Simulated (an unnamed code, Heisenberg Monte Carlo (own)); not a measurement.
# Ba2FeReO6: a mean-field model with two kinds of site, by hand

Ba2FeReO6 holds two kinds of magnetic site. Work out the mean-field ordering temperature by hand from the computed couplings, and check the program's value.

Main program and level: unnamed code; PBE with U = 4.5 eV on Fe d and U = 1.5 eV on Re d; plane-wave spin-polarised DFT, collinear, PAW, exchange couplings from one run's states; PAW set soft_1.

## (1) Starting point

The structure is cubic, space group Fm-3m (No. 225). The conventional cell has a = 8.159 Å, b = 8.159 Å, c = 8.159 Å, α = 90.00°, β = 90.00°, γ = 90.00°. Nearest to Ba lie 12 O at 2.89 Å. Fe has 6 O at 2.10 Å nearest. Re has 6 O at 1.98 Å nearest. Nearest to O lie 1 Re at 1.98 Å and 1 Fe at 2.10 Å and 4 Ba at 2.89 Å. Farther neighbours and most contacts between anions are not listed.

## (2) The couplings

input.yaml

```yaml
crystal:
  lattice:
    - [0.0, 4.0796711311, 4.0796711311]
    - [4.0796711311, 0.0, 4.0796711311]
    - [4.0796711311, 4.0796711311, 0.0]
  atoms:
    - { symbol: Ba, position: [0.25, 0.25, 0.25] }
    - { symbol: Ba, position: [0.75, 0.75, 0.75] }
    - { symbol: Fe, position: [0.0, 0.0, 0.0], spin: 3.5 }
    - { symbol: Re, position: [0.5, 0.5, 0.5], spin: -0.5 }
    - { symbol: O, position: [0.743139, 0.256861, 0.743139] }
    - { symbol: O, position: [0.256861, 0.743139, 0.256861] }
    - { symbol: O, position: [0.256861, 0.743139, 0.743139] }
    - { symbol: O, position: [0.256861, 0.256861, 0.743139] }
    - { symbol: O, position: [0.743139, 0.256861, 0.256861] }
    - { symbol: O, position: [0.743139, 0.743139, 0.256861] }
magnetization:
  spin_polarized: true
kpoints:
  mp_grid: { grid: [6, 6, 6] }
  band_path:
    path:
      - [0.0, 0.0, 0.0]
      - [0.5, 0.0, 0.5]
      - [0.625, 0.25, 0.625]
      - [0.375, 0.375, 0.75]
      - [0.0, 0.0, 0.0]
      - [0.5, 0.5, 0.5]
      - [0.5, 0.25, 0.75]
    npoints: 11
hamiltonian:
  xc: pbe
  hubbard:
    sites:
      - { species: Fe, l: d, u_eff: 4.5, starting_ns: occupation_matrices }
      - { species: Re, l: d, u_eff: 1.5, starting_ns: occupation_matrices }
    projectors: ortho-atomic
  pseudopotentials: { kind: paw, paw: { folder: soft_1 } }
scf:
  occupations: { method: fermi_dirac, width: 0.05 }
  lower_state_search: "off"
output:
  write_bands: true
  eigenstates:
    nscf_kmesh: { grid: [8, 8, 8] }
    top_band: c88
    exchange_couplings: { magnetic: [{ species: Fe }, { species: Re }] }
checkpoint:
  read: ground.run
```

On the command line:

```
$ dft run input.yaml --threads 4 --pin off --max-ram 15360MiB --backend cpu --events-out ev --progress --plain --runs-dir out
```

Numbers of over 12 decimals in the logs are rounded to 6 here.

What it wrote:

```text
[...]
k-point 1 ↑: bands = [... 40 lower, 9.9492, 9.9828, 10.0808, 10.1256, 10.2206, 12.8394, 12.9875, 13.0114, ... 8 higher]
  k-point 2 ↑: bands = [... 40 lower, 9.6572, 9.6951, 9.8882, 10.5786, 10.7724, 12.7728, 12.9684, 13.0196, ... 8 higher]
  k-point 67 ↓: bands = [... 40 lower, 11.2967, 11.5250, 12.5687, 12.7687, 14.6676, 15.1421, 15.1441, 15.3390, ... 8 higher]
Occupation matrices written to <dir>
[key lines of the parts left out:]
SCF converged after 14 iterations
Magnetization: 3.0000 μB (45.0000 up, 42.0000 down)
Free energy (F): -30656.731127 eV
Fermi energy:    12.104996 eV
```

The job ended after 66 min (4 threads of Arm Neoverse V1, shared host; peak memory 4 GiB).

This run about the ferrimagnetic state, at constrained moments, gave the couplings below, with E = −Σ J_ij e_i·e_j over ordered pairs of unit vectors. The magnetic atoms fall into two kinds: Fe(A) (Fe3) and Re(B) (Re4). For one atom of each kind the table lists the shells whose term z × |J| reaches 10 % of the larger total from either end (a cut chosen so that the result stays within 4 % of the full sum); s is +1 for parallel and −1 for opposed moments in this state.

| from | to | distance (Å) | z | s | J (meV) | z s J (meV) |
| --- | --- | --- | --- | --- | --- | --- |
| Fe(A) | Fe(A) | 5.77 | 4 | +1 | -1.5 | -6 |
| Fe(A) | Re(B) | 4.08 | 4 | -1 | -4.4 | 17.6 |
| Fe(A) | Re(B) | 4.08 | 2 | -1 | -6.41 | 12.8 |
| Re(B) | Fe(A) | 4.08 | 4 | -1 | -4.4 | 17.6 |
| Re(B) | Fe(A) | 4.08 | 2 | -1 | -6.41 | 12.8 |
| Re(B) | Re(B) | 5.77 | 8 | +1 | 2.01 | 16.1 |

## (3) The molecular fields

Let m_A and m_B be the thermal means along each atom's own direction. Each pair counts twice, so an atom of kind a feels h_a = 2 Σ_b M_ab m_b, with M_ab the sum of z s J from a to the atoms of kind b. For classical unit spins m_a ≈ h_a/(3 k_BT) near the transition, so order sets in where k_BT = (2/3) λ, with λ the largest eigenvalue of M.

| M (meV) | to Fe(A) | to Re(B) |
| --- | --- | --- |
| from Fe(A) | -6 | 30.42 |
| from Re(B) | 30.42 | 16.08 |

λ = (M_AA + M_BB)/2 + √[((M_AA − M_BB)/2)² + M_AB M_BA] = 5.040 + √[(-11.04)² + 925.4] = 37.4 meV, so T = 2 × 37.40 / (3 × 0.08617) = 289 K. The program, with all shells, gives 285 K.

## (4) Summary of results

* largest eigenvalue of M: 37.4 meV
* mean-field temperature by hand: 289 K
* mean-field temperature of the program: 285 K

What this shows: The 2 × 2 matrix gives a mean-field temperature of 289 K, 1.6 % from the program's value. The eigenvector has m_B/m_A = 1.4: just below the transition Re(B) carries the larger order. With fluctuations the other estimates are 185 K by Tyablikov, 199 K by Monte Carlo (own code), smoothed heat-capacity peak and 222 K by its susceptibility peak.

To bear in mind: On simple test lattices, Monte Carlo cells of this size put the heat-capacity peak about 5 % under the transition. This exercise is set only for crystals whose listed pairs give the program's mean-field value within 4 %, so that agreement is no test of the method. Temperatures are for classical spins of fixed length. Moments collapsed or turned in other starts, so a Heisenberg model is a rough guide here. The cell is a computed entry of a database, at its computed volume; whether it is the phase that this substance takes at low temperature was not checked, so the results belong to this structure alone. The self-consistent state leaves out spin–orbit coupling, though moments sit on 4d or 5d atoms. The program's own search for lower states was off in the run that this rests on. This state has no gap, for one spin at least. Whether the real crystal is a metal was not checked: correlation or a distortion that this level or cell lacks can open a gap in such compounds, and a U can create order in a metal.

[Logs and program files are shortened in this print: banners, set-up blocks, solver, clock and traceback lines can be left out without a mark of their own.]

[Logs are printed without paths, hosts, clocks, repeated set-up lines and the standing remarks that a program may print on its own settings, such as how far it seeks lower states.]

[Hosts, paths, dates, database ids (printed as entryN), source tags and the programs' standing remarks are cut or masked in the printed files.]

[Where a cell is said to come from a database of computed structures, the database is the Materials Project.]
